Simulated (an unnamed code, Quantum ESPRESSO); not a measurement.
# NaHO (R3m): faulty phonon inputs

Aim: a sound run on NaHO (R3m), then inputs with one fault each.

Main program and level: Quantum ESPRESSO 7.5; DFT LDA, scalar-relativistic, plane waves, GBRV ultrasoft pseudopotentials.

### Step 1. The structure

It takes space group R3m (No. 160, trigonal). Conventional cell: a = 3.661 Å, b = 3.661 Å, c = 7.155 Å, α = 90.00°, β = 90.00°, γ = 120.00°. Nearest to Na lie 3 H at 2.15 Å and 6 O at 2.33 to 2.53 Å. Nearest to H lie 1 O at 0.99 Å and 3 Na at 2.15 Å. Nearest to O lie 4 H at 0.99 to 2.53 Å and 6 Na at 2.33 to 2.53 Å. Farther neighbours and most contacts between anions are not listed.

Structure file:

```cif
data_structure
_symmetry_space_group_name_H-M 'R3m:H'
_symmetry_Int_Tables_number 160
_cell_length_a 3.6606
_cell_length_b 3.6606
_cell_length_c 7.1550
_cell_angle_alpha 90.000
_cell_angle_beta 90.000
_cell_angle_gamma 120.000
_cell_volume 83.03
loop_
_atom_site_label
_atom_site_type_symbol
_atom_site_symmetry_multiplicity
_atom_site_Wyckoff_symbol
_atom_site_fract_x
_atom_site_fract_y
_atom_site_fract_z
_atom_site_occupancy
Na1 Na 3 a 0.33333 0.66667 0.67731 1
H1 H 3 a 0.33333 0.66667 0.28680 1
O1 O 3 a 0.33333 0.66667 0.14909 1
```

### Step 2. Ground state

Perturbation theory inherits every error of the wavefunctions, so the threshold is set near the limit of the arithmetic. With a gap, occupations are fixed, which also allows the response to an electric field.

scf.in

```
&control
   calculation = 'scf'
   prefix = 'x'
   outdir = './tmp'
   pseudo_dir = './pseudo'
   tprnfor = .true.
   tstress = .true.
/
&system
   ibrav = 0
   nat = 3
   ntyp = 3
   ecutwfc = 45.0
   ecutrho = 270.0
   occupations = 'fixed'
   nbnd = 10
/
&electrons
   conv_thr = 1.0d-12
   mixing_beta = 0.7
   electron_maxstep = 100
/
ATOMIC_SPECIES
 Na     22.9898  Na.upf
 H       1.0080  H.upf
 O      15.9990  O.upf
CELL_PARAMETERS angstrom
     1.830321928    1.056736856    2.384989848
    -1.830321928    1.056736856    2.384989848
     0.000000000   -2.113473718    2.384989845
ATOMIC_POSITIONS crystal
 Na     0.010643738   0.010643738   0.010643738
 H      0.620134186   0.620134186   0.620134186
 O      0.482427076   0.482427076   0.482427076
K_POINTS automatic
 6 6 6 0 0 0
```

On the command line:

```bash
OMP_NUM_THREADS=1 mpirun -n 4 pw.x -nk 4 -in scf.in > scf.out
```

Output:

```text
[banners, grids, parts of the stress and lines that vanish by symmetry left out]
Program PWSCF v.7.5
     Message from routine setup:
     using ibrav=0 with symmetry is DISCOURAGED, use correct ibrav instead
[...]
kinetic-energy cutoff     =      45.0000  Ry
     charge density cutoff     =     270.0000  Ry
     scf convergence threshold =      1.0E-12
[...]
Exchange-correlation= SLA  PZ   NOGX NOGC
                           (   1   1   0   0   0   0   0)
[...]
6 Sym. Ops. (no inversion) found
[...]
number of k points=    32
[...]
End of self-consistent calculation
[...]
highest occupied, lowest unoccupied level (ev):     2.2761    5.8245
!    total energy              =    -128.70504124 Ry
[...]
convergence has been achieved in  11 iterations
[...]
atom    1 type  1   force =     0.00000000    0.00000000   -0.00002830
     atom    2 type  2   force =    -0.00000000   -0.00000000    0.00005447
     atom    3 type  3   force =    -0.00000000    0.00000000   -0.00002617
     Total force =     0.000067     Total SCF correction =     0.000002
[...]
total   stress  (Ry/bohr**3)                   (kbar)     P=        0.70
[...]
XML data file, charge density, pseudopotentials, collected wavefunctions

   JOB DONE.
```

It took 2 s on 4 MPI ranks of Arm Neoverse V2, shared host.

Read from the output:

| Property | Result |
| --- | --- |
| volume per atom | 9.226 Å³ |
| pressure | 0.06967 GPa |
| gap on the k-mesh | 3.548 eV |

The cell stands at 0.070 GPa, close enough for phonons.

### Step 3. Zone-centre response

At q = 0 one unit cell holds all displacements; symmetry groups them into irreducible representations that are solved one by one. The response to a field gives ε∞ and the Born charges, which polar modes need.

ph.in

```
phonons
&inputph
   prefix = 'x'
   outdir = './tmp'
   fildyn = 'g.dyn'
   tr2_ph = 1.0d-18
   epsil = .true.
/
0.000000000 0.000000000 0.000000000
```

On the command line:

```bash
OMP_NUM_THREADS=1 mpirun -n 4 ph.x -nk 4 -in ph.in > ph.out
```

Output:

```text
[banners, grids, parts of the stress and lines that vanish by symmetry left out]
[banner, memory and clock lines left out]
Program PHONON v.7.5

     ./tmp/x.save/

     IMPORTANT: XC functional enforced from input :
     Exchange-correlation= PZ
                           (   1   1   0   0   0   0   0)
     Any further DFT definition will be discarded
     Please, verify this is what you really want

     G-vector sticks info

     Check: negative core charge=   -0.000003
     Reading collected, re-writing distributed wavefunctions in ./tmp/

     Number and degeneracy of irreps per q-point
       N         xq(1)         xq(2)         xq(3)   N irreps
       1   0.000000000   0.000000000   0.000000000       6
        1   1   1   2   2   2

     Calculation of q =    0.0000000   0.0000000   0.0000000

     phonons

     bravais-lattice index     =            0
     lattice parameter (alat)  =       6.0220  a.u.
     unit-cell volume          =     186.7793 (a.u.)^3
     number of atoms/cell      =            3
     number of atomic types    =            3
     kinetic-energy cut-off    =      45.0000  Ry
     charge density cut-off    =     270.0000  Ry
     convergence threshold     =      1.0E-18
     beta                      =       0.7000
     number of iterations used =            4
     Exchange-correlation= PZ
                           (   1   1   0   0   0   0   0)

     celldm(1)=    6.02196  celldm(2)=    0.00000  celldm(3)=    0.00000
     celldm(4)=    0.00000  celldm(5)=    0.00000  celldm(6)=    0.00000

     crystal axes: (cart. coord. in units of alat)
               a(1) = (  0.5744  0.3316  0.7484 )
               a(2) = ( -0.5744  0.3316  0.7484 )
               a(3) = (  0.0000 -0.6632  0.7484 )

     reciprocal axes: (cart. coord. in units 2 pi/alat)
               b(1) = (  0.8705  0.5026  0.4454 )
               b(2) = ( -0.8705  0.5026  0.4454 )
               b(3) = (  0.0000 -1.0052  0.4454 )

     Atoms inside the unit cell:

     Cartesian axes

     site n.  atom      mass           positions (alat units)
        1  Na     22.9898   tau(    1) = (   -0.00000   -0.00000    0.02390  )
        2  H       1.0080   tau(    2) = (   -0.00000   -0.00000    1.39237  )
        3  O      15.9990   tau(    3) = (   -0.00000   -0.00000    1.08318  )

     Computing dynamical matrix for
                    q = (   0.0000000   0.0000000   0.0000000 )

      7 Sym.Ops. (with q -> -q+G )

     G cutoff =  248.0159  (  13991 G-vectors)     FFT grid: ( 32, 32, 32)
     G cutoff =  165.3439  (   7651 G-vectors)  smooth grid: ( 25, 25, 25)
     number of k points=    32
                       cart. coord. in units 2pi/alat
        k(    1) = (   0.0000000   0.0000000   0.0000000), wk =   0.0092593
        k(    2) = (   0.0000000  -0.1675327   0.0742301), wk =   0.0555556
        k(    3) = (   0.0000000  -0.3350653   0.1484601), wk =   0.0555556
        [... further k-points left out ...]

     PseudoPot. # 1 for Na read from file:
     ./pseudo/Na.upf
     Pseudo is Ultrasoft, Zval =  9.0
     Using radial grid of  819 points,  5 beta functions with:
                l(1) =   0
                l(2) =   0
                l(3) =   1
                l(4) =   1
                l(5) =   2
     Q(r) pseudized with  8 coefficients,  rinner =    1.250   1.250   1.250
                                                       1.250   1.250

     PseudoPot. # 2 for H  read from file:
     ./pseudo/H.upf
     Pseudo is Ultrasoft, Zval =  1.0
     Using radial grid of  615 points,  2 beta functions with:
                l(1) =   0
                l(2) =   0
     Q(r) pseudized with  8 coefficients,  rinner =    0.700

     PseudoPot. # 3 for O  read from file:
     ./pseudo/O.upf
     Pseudo is Ultrasoft + core correction, Zval =  6.0
     Using radial grid of  737 points,  5 beta functions with:
                l(1) =   0
                l(2) =   0
                l(3) =   1
                l(4) =   1
                l(5) =   2
     Q(r) pseudized with  8 coefficients,  rinner =    0.900   0.900   0.900
                                                       0.900   0.900

     Mode symmetry, C_3v (3m)   point group:

     Electric field:
     Dielectric constant
     Born effective charges as d Force / d E

     Atomic displacements:
     There are    6 irreducible representations

     Representation     1      1 modes -  To be done

     Representation     2      1 modes -  To be done

     Representation     3      1 modes -  To be done

     Representation     4      2 modes -  To be done

     Representation     5      2 modes -  To be done

     Representation     6      2 modes -  To be done

     Alpha used in Ewald sum =   2.7000

     Electric Fields Calculation

      thresh= 1.000E-02 alpha_mix =  0.700 |ddv_scf|^2 =  7.195E-08

      thresh= 2.682E-05 alpha_mix =  0.700 |ddv_scf|^2 =  4.274E-08

      thresh= 2.067E-05 alpha_mix =  0.700 |ddv_scf|^2 =  4.516E-09

      thresh= 6.720E-06 alpha_mix =  0.700 |ddv_scf|^2 =  1.327E-11

      thresh= 3.643E-07 alpha_mix =  0.700 |ddv_scf|^2 =  4.540E-13

      thresh= 6.738E-08 alpha_mix =  0.700 |ddv_scf|^2 =  2.181E-14

      thresh= 1.477E-08 alpha_mix =  0.700 |ddv_scf|^2 =  9.778E-16

      thresh= 3.127E-09 alpha_mix =  0.700 |ddv_scf|^2 =  1.232E-17

      thresh= 3.510E-10 alpha_mix =  0.700 |ddv_scf|^2 =  1.554E-18

      thresh= 1.247E-10 alpha_mix =  0.700 |ddv_scf|^2 =  7.026E-20

     End of electric fields calculation

          Dielectric constant in cartesian axis

          (       2.601073317      -0.000000000      -0.000000000 )
          (      -0.000000000       2.601073316      -0.000000000 )
          (      -0.000000000      -0.000000000       2.491772066 )

          Effective charges (d Force / dE) in cartesian axis without acoustic sum rule applied (asr)

           atom    1  Na    Mean Z*:        1.00264
      Ex  (        1.00280        0.00000       -0.00000 )
      Ey  (       -0.00000        1.00280        0.00000 )
      Ez  (       -0.00000        0.00000        1.00233 )
           atom    2  H     Mean Z*:        0.33619
      Ex  (        0.39495       -0.00000        0.00000 )
      Ey  (        0.00000        0.39495        0.00000 )
      Ez  (        0.00000        0.00000        0.21866 )
           atom    3  O     Mean Z*:       -1.33543
      Ex  (       -1.39341        0.00000        0.00000 )
      Ey  (       -0.00000       -1.39341        0.00000 )
      Ez  (        0.00000        0.00000       -1.21947 )

          Effective charges Sum: Mean:        0.00340
              0.00433       -0.00000       -0.00000
              0.00000        0.00433        0.00000
              0.00000        0.00000        0.00152

          Effective charges (d Force / dE) in cartesian axis with asr applied:
           atom    1  Na    Mean Z*:        1.00151
      E*x (        1.00135        0.00000       -0.00000 )
      E*y (        0.00000        1.00135        0.00000 )
      E*z (       -0.00000        0.00000        1.00182 )
           atom    2  H     Mean Z*:        0.33505
      E*x (        0.39350       -0.00000       -0.00000 )
      E*y (        0.00000        0.39350       -0.00000 )
      E*z (        0.00000       -0.00000        0.21815 )
           atom    3  O     Mean Z*:       -1.33656
      E*x (       -1.39486        0.00000        0.00000 )
      E*y (       -0.00000       -1.39486        0.00000 )
      E*z (        0.00000        0.00000       -1.21998 )

     Representation #   1 mode #   1

     Self-consistent Calculation

      thresh= 1.000E-02 alpha_mix =  0.700 |ddv_scf|^2 =  1.280E-05

      thresh= 3.578E-04 alpha_mix =  0.700 |ddv_scf|^2 =  2.227E-07

      thresh= 4.719E-05 alpha_mix =  0.700 |ddv_scf|^2 =  1.545E-07

      thresh= 3.931E-05 alpha_mix =  0.700 |ddv_scf|^2 =  3.085E-10

[...]
End of self-consistent calculation

     Convergence has been achieved

     Representation #   2 mode #   2

     Self-consistent Calculation

[...]
End of self-consistent calculation

     Convergence has been achieved

     Representation #   3 mode #   3

     Self-consistent Calculation

[...]
End of self-consistent calculation

     Convergence has been achieved

     Representation #   4 modes #   4   5

     Self-consistent Calculation

[...]
End of self-consistent calculation

     Convergence has been achieved

     Representation #   5 modes #   6   7

     Self-consistent Calculation

[...]
End of self-consistent calculation

     Convergence has been achieved

     Representation #   6 modes #   8   9

     Self-consistent Calculation

[...]
thresh= 2.938E-04 alpha_mix =  0.700 |ddv_scf|^2 =  1.078E-07

      thresh= 3.283E-05 alpha_mix =  0.700 |ddv_scf|^2 =  3.083E-10

      thresh= 1.756E-06 alpha_mix =  0.700 |ddv_scf|^2 =  1.380E-11

      thresh= 3.715E-07 alpha_mix =  0.700 |ddv_scf|^2 =  1.017E-13

      thresh= 3.189E-08 alpha_mix =  0.700 |ddv_scf|^2 =  2.053E-16

      thresh= 1.433E-09 alpha_mix =  0.700 |ddv_scf|^2 =  1.268E-17

      thresh= 3.560E-10 alpha_mix =  0.700 |ddv_scf|^2 =  6.669E-21

     End of self-consistent calculation

     Convergence has been achieved

     Number of q in the star =    1
     List of q in the star:
          1   0.000000000   0.000000000   0.000000000

          Dielectric constant in cartesian axis

          (       2.601073317      -0.000000000      -0.000000000 )
          (      -0.000000000       2.601073316      -0.000000000 )
          (      -0.000000000      -0.000000000       2.491772066 )

          Effective charges (d Force / dE) in cartesian axis without acoustic sum rule applied (asr)

           atom    1  Na    Mean Z*:        1.00264
      Ex  (        1.00280        0.00000       -0.00000 )
      Ey  (       -0.00000        1.00280        0.00000 )
      Ez  (       -0.00000        0.00000        1.00233 )
           atom    2  H     Mean Z*:        0.33619
      Ex  (        0.39495       -0.00000        0.00000 )
      Ey  (        0.00000        0.39495        0.00000 )
      Ez  (        0.00000        0.00000        0.21866 )
           atom    3  O     Mean Z*:       -1.33543
      Ex  (       -1.39341        0.00000        0.00000 )
      Ey  (       -0.00000       -1.39341        0.00000 )
      Ez  (        0.00000        0.00000       -1.21947 )

          Effective charges Sum: Mean:        0.00340
              0.00433       -0.00000       -0.00000
              0.00000        0.00433        0.00000
              0.00000        0.00000        0.00152

          Effective charges (d Force / dE) in cartesian axis with asr applied:
           atom    1  Na    Mean Z*:        1.00151
      E*x (        1.00135        0.00000       -0.00000 )
      E*y (        0.00000        1.00135        0.00000 )
      E*z (       -0.00000        0.00000        1.00182 )
           atom    2  H     Mean Z*:        0.33505
      E*x (        0.39350       -0.00000       -0.00000 )
      E*y (        0.00000        0.39350       -0.00000 )
      E*z (        0.00000       -0.00000        0.21815 )
           atom    3  O     Mean Z*:       -1.33656
      E*x (       -1.39486        0.00000        0.00000 )
      E*y (       -0.00000       -1.39486        0.00000 )
      E*z (        0.00000        0.00000       -1.21998 )

     Diagonalizing the dynamical matrix

     q = (    0.000000000   0.000000000   0.000000000 )

 **************************************************************************
     freq (    1) =      -0.427698 [THz] =     -14.266466 [cm-1]
     freq (    2) =      -0.427698 [THz] =     -14.266466 [cm-1]
     freq (    3) =      -0.192034 [THz] =      -6.405577 [cm-1]
     freq (    4) =       5.105696 [THz] =     170.307680 [cm-1]
     freq (    5) =       7.246641 [THz] =     241.721918 [cm-1]
     freq (    6) =       7.246641 [THz] =     241.721918 [cm-1]
     freq (    7) =      22.711619 [THz] =     757.578070 [cm-1]
     freq (    8) =      22.711619 [THz] =     757.578070 [cm-1]
     freq (    9) =     111.093458 [THz] =    3705.678878 [cm-1]
 **************************************************************************

     Mode symmetry, C_3v (3m)   point group:

     freq (   1-   2) =        -14.3  [cm-1]   --> E    L_3        I+R
     freq (   3-   3) =         -6.4  [cm-1]   --> A_1  L_1        I+R
     freq (   4-   4) =        170.3  [cm-1]   --> A_1  L_1        I+R
     freq (   5-   6) =        241.7  [cm-1]   --> E    L_3        I+R
     freq (   7-   8) =        757.6  [cm-1]   --> E    L_3        I+R
     freq (   9-   9) =       3705.7  [cm-1]   --> A_1  L_1        I+R
```

Wall time 33 s (4 MPI ranks); 2.2 min of CPU time.

Numbers from this step:

* miss of the charge sum rule: 0.004340 e
* largest acoustic frequency at the zone centre before the sum rule: -14.27 cm⁻¹
* highest optical zone-centre mode (no LO-TO term): 3706 cm⁻¹
* lowest optical zone-centre mode: 170.3 cm⁻¹
* mean high-frequency dielectric constant: 2.565
* largest Born charge in size (third of the trace): 1.335 e

Born charge (rows field, columns displacement), before the sum rule (e), principal values of the symmetric part by kind of site:

| atom | atoms with these values | low | middle | high | mean |
| --- | --- | --- | --- | --- | --- |
| Na1 | 1 | 1.00 | 1.00 | 1.00 | 1.00 |
| H2 | 1 | 0.22 | 0.40 | 0.40 | 0.34 |
| O3 | 1 | -1.39 | -1.39 | -1.22 | -1.34 |

In full for Na1:

```
1.00 0.00 0.00
0.00 1.00 0.00
0.00 0.00 1.00
```

High-frequency dielectric tensor:

```
2.60 0.00 0.00
0.00 2.60 0.00
0.00 0.00 2.49
```

The acoustic modes at Γ come out as far as 14.3 cm⁻¹ from zero, where they should vanish, a sizeable error of basis and grid; the Born charges miss their sum rule by 0.0043 e, which is good.

### Step 4. Self-consistent run for the response: a misspelt card

A fault is put into the input on purpose.

scf.in: that of step 2 with these lines changed.

```diff
@@ -18,5 +18,5 @@
 &electrons
-   conv_thr = 1.0d-12
+   conv_thr = 1.0d-10
    mixing_beta = 0.7
-   electron_maxstep = 100
+   electron_maxstep = 60
 /
@@ -30,3 +30,3 @@
      0.000000000   -2.113473718    2.384989845
-ATOMIC_POSITIONS crystal
+ATOMIC_POSITION crystal
  Na     0.010643738   0.010643738   0.010643738
```

On the command line:

```bash
OMP_NUM_THREADS=1 mpirun -n 4 pw.x -nk 4 -in scf.in > scf.out
```

Output:

```text
[banner, memory and clock lines left out]
Program PWSCF v.7.5

Warning: card ATOMIC_POSITION CRYSTAL ignored
Warning: card  NA     0.010643738   0.010643738   0.010643738 ignored
Warning: card  H      0.620134186   0.620134186   0.620134186 ignored
Warning: card  O      0.482427076   0.482427076   0.482427076 ignored

 %%%%%%%%%%%%%%%%%%%%%%%%%%%%%%%%%%%%%%%%%%%%%%%%%%%%%%%%%%%%%%%%%%%%%%%%%%%%%%
     Error in routine pos_iosys (1):
     atomic position info missing
 %%%%%%%%%%%%%%%%%%%%%%%%%%%%%%%%%%%%%%%%%%%%%%%%%%%%%%%%%%%%%%%%%%%%%%%%%%%%%%

     stopping ...
[abort message of the MPI launcher left out]
[abort message of the MPI launcher left out]
```

It took 0.6 s on 4 MPI ranks.

The program refused the input: “Error in routine pos_iosys (1): atomic position info missing”.

The fault: a misspelt card.

Card names are matched letter by letter.

### Step 5. Results

```yaml
a_misspelt_card_pw_x: refused: Error in routine pos_iosys (1): atomic position info missing
```

What this shows: An error message ends the chain for a misspelt card.

[Host names and launcher messages were left out of these logs when they were recorded.]

[Logs are printed without paths, hosts, clocks, repeated set-up lines and the standing remarks that a program may print on its own settings, such as how far it seeks lower states.]

[Hosts, paths, dates, database ids (printed as entryN), source tags and the programs' standing remarks are cut or masked in the printed files.]
